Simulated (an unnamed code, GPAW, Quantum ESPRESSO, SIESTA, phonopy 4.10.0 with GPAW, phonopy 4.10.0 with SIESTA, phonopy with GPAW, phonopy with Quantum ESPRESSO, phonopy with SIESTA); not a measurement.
# NaI (Fm-3m): bases and programs for finite displacements, part 2 of 3

Wanted: supercells of NaI (Fm-3m) of one size, with several sources of forces.

Quantum ESPRESSO 7.5; DFT PBE, plane waves, GBRV ultrasoft pseudopotentials (first level; the others are named where they enter).

So far, highest frequency (cm⁻¹): step 5 (from forces to phonons, Quantum ESPRESSO PBE (own cell)) 164.

### Step 8. Force constants by phonopy, GPAW PBE (own cell)

Level of this step: DFT PBE, scalar-relativistic, plane waves, GPAW PAW setups (phonopy 4.10.0 with GPAW).

phonons.py reads:

```python
import numpy as np
import phonopy

ph = phonopy.load('phonopy_disp.yaml', produce_fc=False, is_nac=False)
f = np.load('forces.npy')
ph.forces = f - f.mean(axis=1, keepdims=True)
ph.produce_force_constants()
ph.symmetrize_force_constants()
ph.run_mesh([2, 2, 2], is_gamma_center=True)
for q, w, x in zip(ph.mesh.qpoints, ph.mesh.weights, ph.mesh.frequencies):
    print('q', np.round(q, 4), 'weight', w, 'THz', np.round(x, 3))
ph.run_mesh([15, 15, 15], is_gamma_center=True)
ph.run_thermal_properties(temperatures=[100, 300], cutoff_frequency=0.05)
for t, F, S, C in zip(*ph.thermal_properties.thermal_properties):
    print(f'T {t:.0f} K  F {F:.3f} kJ/mol  S {S:.3f} J/K/mol  Cv {C:.3f} J/K/mol')
```

Command:

```sh
$ python phonons.py
```

The program printed:

```text
q [0. 0. 0.] weight 1 THz [-0.    -0.     0.     3.031  3.031  3.031]
q [-0.5  0.   0. ] weight 4 THz [1.358 1.358 2.221 3.029 3.029 4.897]
q [-0.5 -0.5  0. ] weight 3 THz [1.161 1.161 1.804 3.147 3.147 3.327]
T 100 K  F 0.596 kJ/mol  S 50.463 J/K/mol  Cv 43.853 J/K/mol
T 300 K  F -15.540 kJ/mol  S 102.434 J/K/mol  Cv 49.133 J/K/mol
```

Numbers from this step:

```yaml
mean_frequency: 81.6 cm⁻¹
debye_temperature_second_moment: 165 K
logarithmic_mean_frequency: 73.3 cm⁻¹
highest_optical_zone_centre_mode_no_lo_to_term: 101.1 cm⁻¹
lowest_optical_zone_centre_mode: 101.1 cm⁻¹
lowest_mode_on_the_q_mesh_acoustic_ones_at_the_zone_centre_apart: 38.74 cm⁻¹
zero_point_energy_per_atom: 15.18 meV
heat_capacity_at_300_k: 24.57 J/(mol atoms K)
vibrational_entropy_at_300_k: 51.24 J/(mol atoms K)
```

No LO-TO term; unit eigenvectors of the mass-weighted matrix. Modes at Γ, with each element's share of the kinetic energy:

```csv
mode,frequency (cm⁻¹),symmetry,Na %,I %
1,0.0,T1u,15,85
2,0.0,T1u,15,85
3,0.0,T1u,15,85
4,101.1,T1u,85,15
5,101.1,T1u,85,15
6,101.1,T1u,85,15
```

Frequencies (cm⁻¹) at each irreducible wavevector; negative means imaginary. Frequencies by wavevector:

```csv
q (fractions),star,mode 1,mode 2,mode 3,mode 4,mode 5,mode 6
0 0 0,1,0,0,0,101.1,101.1,101.1
-0.5 0 0,4,45.28,45.28,74.09,101,101,163.4
-0.5 -0.5 0,3,38.74,38.74,60.17,105,105,111
```

Phonopy, no LO-TO term. Phonon branches along the path, in cm⁻¹:

```
    point  branch 1  branch 2  branch 3  branch 4  branch 5  branch 6
        Γ         0         0         0       101       101       101
  halfway        32        32        57       109       111       111
        X        39        39        60       105       105       111
  halfway        40        46        60       103       110       113
        U        43        57        57        99       117       122
jump to K        43        57        57        99       117       122
  halfway        38        38        60        92       117       133
        Γ         0         0         0       101       101       101
  halfway        32        32        55       101       101       135
        L        45        45        74       101       101       163
  halfway        47        50        66        99       109       145
        W        53        53        55       107       116       116
  halfway        44        48        59       106       110       114
        X        39        39        60       105       105       111
```

The phonon branches as a text plot (rows in cm⁻¹):

```
    160 |                                       *****
    153 |                                      *     *
    146 |                                     *       *
    140 |                    ***             *
    133 |                   *   *           *          *
    126 |                 **     *         *            **
    119 |                ******** *       *               ***
    112 |     ***********        ***     *            **** ******
    106 |  ****   ******           **** *          ***   ********
     99 |**             ****      ***********************
     92 |                   ******
     85 |
     78 |
     71 |                                      *******
     65 |        ***      ******              *       **
     58 |      **   ********    *           **          *********
     51 |     *         *   **   *         *         *********
     44 |    *         *********  *            ********      ***
     37 |   *   ********        *  *      *  **                **
     31 |     **                 *       *  *
     24 |  * *                    ***   * **
     17 |   *                      **    *
     10 | **                         ** *
      3 |*                             *
         Γ           X  U|K            Γ         L        W     X
```

The phonon density of states has structure finer than the step of the table below, so its rows give means over 5 cm⁻¹, whole bins alone (the curve runs from -10 to 178 cm⁻¹). Peaks (cm⁻¹: height): I 45.5: 0.130, 62.0: 0.0802; Na 99.8: 0.0955.

Phonopy on the run's constants, 15x15x15 mesh, Gaussian sigma 2.0 cm-1. Table of phonon density of states by wavenumber; means over each step; values in 1/cm⁻¹/cell:

```
wavenumber (cm⁻¹)        I       Na
               -5   1.7e-5   2.4e-6
                0   1.1e-4   2.3e-5
                5   2.3e-4   4.1e-5
               10  0.00121   2.1e-4
               15  0.00303   4.8e-4
               20  0.00559   8.2e-4
               25   0.0100  0.00130
               30   0.0187  0.00212
               35   0.0360  0.00363
               40   0.0782  0.00696
               45    0.120  0.00678
               50   0.0840  0.00428
               55   0.0473  0.00301
               60   0.0701  0.00520
               65   0.0587  0.00316
               70   0.0236   8.6e-4
               75  0.00392   8.6e-5
               80   5.5e-5        0
               85   4.0e-6   2.2e-4
               90   3.7e-4   0.0111
               95  0.00318   0.0557
              100  0.00709   0.0900
              105  0.00753   0.0741
              110  0.00823   0.0754
              115  0.00670   0.0665
              120  0.00287   0.0372
              125  0.00112   0.0258
              130   6.8e-4   0.0251
              135   5.3e-4   0.0289
              140   3.0e-4   0.0238
              145   1.9e-4   0.0179
              150   9.7e-5   0.0135
              155   4.3e-5  0.00954
              160   1.2e-5  0.00532
              165        0   9.0e-4
              170        0   9.4e-6
```

Harmonic thermodynamic functions per atom, summed by phonopy over a mesh off the zone centre; melting is ignored. Thermodynamic functions:

| T (K) | F_vib (meV/atom) | S (J/mol-atom/K) | C_V (J/mol-atom/K) |
| --- | --- | --- | --- |
| 0 | 15.18 | 0 | 0 |
| 50 | 12.91 | 11.83 | 16.04 |
| 100 | 3.08 | 25.25 | 21.93 |
| 200 | -32.27 | 41.35 | 24.12 |
| 300 | -80.58 | 51.24 | 24.57 |
| 400 | -137.5 | 58.33 | 24.73 |
| 500 | -200.9 | 63.86 | 24.81 |
| 600 | -269.6 | 68.38 | 24.85 |
| 700 | -342.5 | 72.22 | 24.87 |
| 800 | -419.1 | 75.54 | 24.89 |
| 900 | -498.9 | 78.47 | 24.9 |
| 1000 | -581.6 | 81.1 | 24.91 |

The highest mode goes from 163.9 cm⁻¹ in the first level to 163.4 cm⁻¹, in a cell 0.1 % smaller.

### Step 9. Side by side: Quantum ESPRESSO PBE GBRV ultrasoft 45 (own cell) and GPAW PBE 650 (own cell)

Modes are matched by rank at each shared wavevector, so modes of unlike symmetry can be paired where their order differs.

Worked out from the results:

```
root-mean-square difference             : 1.57 cm⁻¹
largest difference                      : 2.3 cm⁻¹
root-mean-square difference on the path : 1.3 cm⁻¹
largest difference on the path          : 2.3 cm⁻¹
```

The 12 of 15 modes that differ most. Frequencies side by side:

```csv
q (reciprocal lattice),mode,Quantum ESPRESSO PBE GBRV ultrasoft 45 (own cell) (cm⁻¹),GPAW PBE 650 (own cell) (cm⁻¹)
0 0 0,4,103.4,101.1
0 0 0,5,103.4,101.1
0 0 0,6,103.4,101.1
-0.5 0 0,1,46.17,45.28
-0.5 0 0,2,46.17,45.28
-0.5 0 0,4,102.6,101
-0.5 0 0,5,102.6,101
-0.5 0 0,6,163.9,163.4
-0.5 -0.5 0,3,59.77,60.17
-0.5 -0.5 0,4,107.2,105
-0.5 -0.5 0,5,107.2,105
-0.5 -0.5 0,6,113,111
```

Lines: Quantum ESPRESSO PBE GBRV ultrasoft 45 (own cell). The phonon branches at the labelled points (cm⁻¹):

```csv
point,branch 1,branch 2,branch 3,branch 4,branch 5,branch 6
Γ,0,0,0,103,103,103
halfway,32,32,57,111,113,113
X,38,38,60,107,107,113
halfway,40,46,59,106,112,115
U,43,57,57,101,119,124
K,43,57,57,101,119,124
halfway,38,39,60,94,119,134
Γ,0,0,0,103,103,103
halfway,32,32,56,103,103,136
L,46,46,74,103,103,164
halfway,47,51,66,100,111,146
W,53,53,56,109,118,118
halfway,44,48,58,108,112,116
X,38,38,60,107,107,113
```

The same for GPAW PBE 650 (own cell):

| point | branch 1 | branch 2 | branch 3 | branch 4 | branch 5 | branch 6 |
| --- | --- | --- | --- | --- | --- | --- |
| Γ | 0 | 0 | 0 | 101 | 101 | 101 |
| X | 39 | 39 | 60 | 105 | 105 | 111 |
| U | 43 | 57 | 57 | 99 | 117 | 122 |
| K | 43 | 57 | 57 | 99 | 117 | 122 |
| Γ | 0 | 0 | 0 | 101 | 101 | 101 |
| L | 45 | 45 | 74 | 101 | 101 | 163 |
| W | 53 | 53 | 55 | 107 | 116 | 116 |
| X | 39 | 39 | 60 | 105 | 105 | 111 |

The first set of phonon branches as a text plot (rows in cm⁻¹):

```
    160 |                                       *****
    154 |                                     **     *
    147 |                                    *        *
    140 |                    ***
    133 |                 ***   *           *          *
    126 |                    *   *         *            **
    120 |                **** *** *       *              *****
    113 |    ************        ***     *            ***   *****
    106 |*****     ******          *******************  *********
     99 |                ***     ****              *****
     92 |                   *****
     85 |
     79 |
     72 |                                      *******
     65 |        **       ******              *       **
     58 |      **  *********    *           **          *********
     51 |     *         *   **   *         *         *********
     44 |    *         * *******  *            ********      ***
     38 |   *   *********       *  *      *  **                **
     31 |     **                 **      * **
     24 |  * *                    ***     *
     17 |   *                       *    *
     10 | **                         ** *
      3 |*                             **
         Γ           X   K             Γ         L        W     X
```

Differences on the mesh leave out the acoustic modes at Γ and count each listed wavevector once.

The largest difference on the solved modes is 2.3 cm⁻¹, 1.4 % of the first level's highest frequency.

### Step 10. Relaxing the cell, SIESTA PBE TZP

A level has its own equilibrium cell, which is sought here; levels that aren't relaxed below take the first one's cell. Strictly confined atomic orbitals (TZP) keep the basis small; forces then carry an error of the basis and a ripple from the real-space grid.

This step: DFT PBE, numerical atomic orbitals (TZP), PseudoDojo norm-conserving pseudopotentials converted to PSML (SIESTA 5.4.2).

relax.py reads:

```python
import os
import numpy as np
from ase.io import read, write
from ase.units import Rydberg
from ase.calculators.siesta import Siesta
from ase.calculators.siesta.parameters import Species
from ase.constraints import FixSymmetry
from ase.optimize import BFGS
from ase.filters import FrechetCellFilter

def calculator(label):
    return Siesta(label='siesta', directory=label, command='mpirun -n 4 siesta < PREFIX.fdf > PREFIX.out', xc='PBE', basis_set='TZP',
                  energy_shift=0.01 * Rydberg, mesh_cutoff=800 * Rydberg, spin='non-polarized', pseudo_path=os.path.abspath('pseudo'), symlink_pseudos=True,
                  species=[Species(symbol=e, basis_set='TZP', pseudopotential=e + '.psml') for e in ['Na', 'I']],
                  fdf_arguments={'kgrid.MonkhorstPack': ['6 0 0 0.0', '0 6 0 0.0', '0 0 6 0.0'], 'SCF.DM.Tolerance': 1e-6, 'MaxSCFIterations': 200, 'SCF.MustConverge': True,
                                 'ElectronicTemperature': '0.01 eV', 'SCF.Mixer.Weight': 0.2, 'SCF.Mixer.History': 8, 'Diag.ParallelOverK': True,
                                 'Grid.CellSampling': ['0.5 0.5 0.0', '0.5 0.0 0.5', '0.0 0.5 0.5']})

atoms = read('POSCAR')
atoms.set_constraint(FixSymmetry(atoms, symprec=1e-3))
atoms.calc = calculator('relax')
opt = BFGS(FrechetCellFilter(atoms), trajectory='relax.traj')
if not opt.run(fmax=0.002, steps=80):
    raise RuntimeError('relaxation not converged')
print('cell', atoms.cell.cellpar().round(4), 'volume per atom', round(atoms.get_volume() / len(atoms), 4))
```

POSCAR reads:

```
Na I 
 1.0000000000000000
    -3.2675375000000000    0.0000000000000000    3.2675374999999995
     0.0000000000000000    3.2675374999999969    3.2675374999999973
    -3.2675375000000000    3.2675374999999982    0.0000000000000000
 Na  I  
   1   1
Direct
 -0.0000000000000000  0.0000000000000000  0.0000000000000000
  0.5000000000000000  0.5000000000000000  0.5000000000000000
```

Command:

```sh
$ python relax.py
```

The program printed:

```text
[clock times left out]
Step          Energy          fmax
BFGS:    0    -1597.641038        0.182728
BFGS:    1    -1597.642416        0.167815
BFGS:    2    -1597.649269        0.026190
BFGS:    3    -1597.649417        0.000243
cell [ 4.5567  4.5567  4.5567 60.     60.     60.    ] volume per atom 33.4509
```

Step by step:

```
step  energy less that of the first step (eV)  volume (Å³)
   1                                   0.0000        69.77
   2                                  -0.0014        69.50
   3                                  -0.0082        66.51
   4                                  -0.0084        66.90
```

```csv
"conventional cell, symmetrised",before,after,change
a (Å),6.535,6.444,-1.4 %
b (Å),6.535,6.444,-1.4 %
c (Å),6.535,6.444,-1.4 %
volume (Å³/atom),34.89,33.45,-4.1 %
```

The relaxed structure:

```xyz
2
Lattice="-3.2221 0.0000 3.2221 0.0000 3.2221 3.2221 -3.2221 3.2221 0.0000" Properties=species:S:1:pos:R:3 pbc="T T T"
Na    0.0000    0.0000    0.0000
I    -3.2221    3.2221    3.2221
```

Worked out from the results:

| Item | Value |
| --- | --- |
| volume per atom | 33.45 Å³ |

Its volume is 4.1 % below that of the first level, more than one functional should allow: the basis or the potentials of one of the two are at fault.

### Step 11. Forces on displaced supercells, SIESTA PBE TZP (own cell)

forces.py reads:

```python
import os
import numpy as np
from ase.io import read, write
from ase.units import Rydberg
from ase.calculators.siesta import Siesta
from ase.calculators.siesta.parameters import Species
from glob import glob

def calculator(label):
    return Siesta(label='siesta', directory=label, command='mpirun -n 4 siesta < PREFIX.fdf > PREFIX.out', xc='PBE', basis_set='TZP',
                  energy_shift=0.01 * Rydberg, mesh_cutoff=800 * Rydberg, spin='non-polarized', pseudo_path=os.path.abspath('pseudo'), symlink_pseudos=True,
                  species=[Species(symbol=e, basis_set='TZP', pseudopotential=e + '.psml') for e in ['Na', 'I']],
                  fdf_arguments={'kgrid.MonkhorstPack': ['3 0 0 0.0', '0 3 0 0.0', '0 0 3 0.0'], 'SCF.DM.Tolerance': 1e-6, 'MaxSCFIterations': 200, 'SCF.MustConverge': True,
                                 'ElectronicTemperature': '0.01 eV', 'SCF.Mixer.Weight': 0.2, 'SCF.Mixer.History': 8, 'Diag.ParallelOverK': True,
                                 'Grid.CellSampling': ['0.5 0.5 0.0', '0.5 0.0 0.5', '0.0 0.5 0.5']})

forces = []
for name in sorted(glob('POSCAR-*')):
    atoms = read(name, format='vasp')
    atoms.calc = calculator(name.replace('POSCAR', 'disp'))
    forces.append(atoms.get_forces())
    print(name, 'energy', round(atoms.get_potential_energy(), 6), 'eV  largest force', round(float(abs(forces[-1]).max()), 5), 'eV/A', flush=True)
np.save('forces.npy', np.array(forces))
```

POSCAR reads:

```
Na I 
 1.0000000000000000
    -3.2220775999999991    0.0000000000000000    3.2220775999999982
     0.0000000000000000    3.2220775999999991    3.2220775999999982
    -3.2220775999999991    3.2220775999999991    0.0000000000000000
 Na  I  
   1   1
Direct
 -0.0000000000000000  0.0000000000000000 -0.0000000000000000
  0.5000000000000000  0.5000000000000000  0.5000000000000000
```

displace.py reads:

```python
import phonopy
from phonopy.interface.calculator import read_crystal_structure, write_supercells_with_displacements

cell, info = read_crystal_structure('POSCAR', interface_mode='vasp')
ph = phonopy.Phonopy(cell, supercell_matrix=[2, 2, 2], primitive_matrix='P')
ph.generate_displacements(distance=0.02)
write_supercells_with_displacements('vasp', ph.supercell, ph.supercells_with_displacements)
ph.save('phonopy_disp.yaml')
print(len(ph.supercells_with_displacements), 'displaced supercells of', len(ph.supercell), 'atoms')
```

Command:

```sh
$ python displace.py
$ python forces.py
```

The program printed:

```text
POSCAR-001 energy -12781.194893 eV  largest force 0.0291 eV/A
POSCAR-002 energy -12781.194929 eV  largest force 0.02867 eV/A
```

Numbers from this step:

```
net force left over, by displaced cell : 0.00558, 9.00e-5 eV/Å
```

The largest force component is 0.029 eV/Å. The forces don't sum to zero: up to 0.0056 eV/Å is left over, a ripple of the grid that the frequencies inherit.

### Step 12. Force constants by phonopy, SIESTA PBE TZP (own cell)

phonons.py is that of step 8.

Command:

```sh
$ python phonons.py
```

The program printed:

```text
q [0. 0. 0.] weight 1 THz [-0.     0.     0.     4.084  4.084  4.084]
q [-0.5  0.   0. ] weight 4 THz [1.654 1.654 2.464 4.375 4.375 6.067]
q [-0.5 -0.5  0. ] weight 3 THz [1.552 1.552 2.09  4.509 4.509 4.607]
T 100 K  F 2.100 kJ/mol  S 40.186 J/K/mol  Cv 40.089 J/K/mol
T 300 K  F -11.695 kJ/mol  S 90.202 J/K/mol  Cv 48.563 J/K/mol
```

Worked out from the results:

* mean frequency: 107.4 cm⁻¹
* Debye temperature (second moment): 221 K
* logarithmic mean frequency: 94.2 cm⁻¹
* highest optical zone-centre mode (no LO-TO term): 136.2 cm⁻¹
* lowest optical zone-centre mode: 136.2 cm⁻¹
* lowest mode on the q mesh (acoustic ones at the zone centre apart): 51.76 cm⁻¹
* zero-point energy per atom: 19.98 meV
* heat capacity at 300 K: 24.29 J/(mol atoms K)
* vibrational entropy at 300 K: 45.12 J/(mol atoms K)

No LO-TO term; unit eigenvectors of the mass-weighted matrix. The modes at Γ (shares of kinetic energy by element, %):

| mode | frequency (cm⁻¹) | symmetry | Na % | I % |
| --- | --- | --- | --- | --- |
| 1 | 0.0 | T1u | 15 | 85 |
| 2 | 0.0 | T1u | 15 | 85 |
| 3 | 0.0 | T1u | 15 | 85 |
| 4 | 136.2 | T1u | 85 | 15 |
| 5 | 136.2 | T1u | 85 | 15 |
| 6 | 136.2 | T1u | 85 | 15 |

Frequencies (cm⁻¹) at each irreducible wavevector; negative means imaginary. Frequencies by wavevector:

```csv
q (fractions),star,mode 1,mode 2,mode 3,mode 4,mode 5,mode 6
0 0 0,1,0,0,0,136.2,136.2,136.2
-0.5 0 0,4,55.18,55.18,82.2,145.9,145.9,202.4
-0.5 -0.5 0,3,51.76,51.76,69.72,150.4,150.4,153.7
```

The highest mode goes from 164 cm⁻¹ in the first level to 202 cm⁻¹, in a cell 4.1 % smaller, far more than the cell should explain.

(Continued in part 3 of 3.)

[Host names and launcher messages were left out of these logs when they were recorded.]

[Logs are printed without paths, hosts, clocks, repeated set-up lines and the standing remarks that a program may print on its own settings, such as how far it seeks lower states.]

[Hosts, paths, dates, database ids (printed as entryN), source tags and the programs' standing remarks are cut or masked in the printed files.]
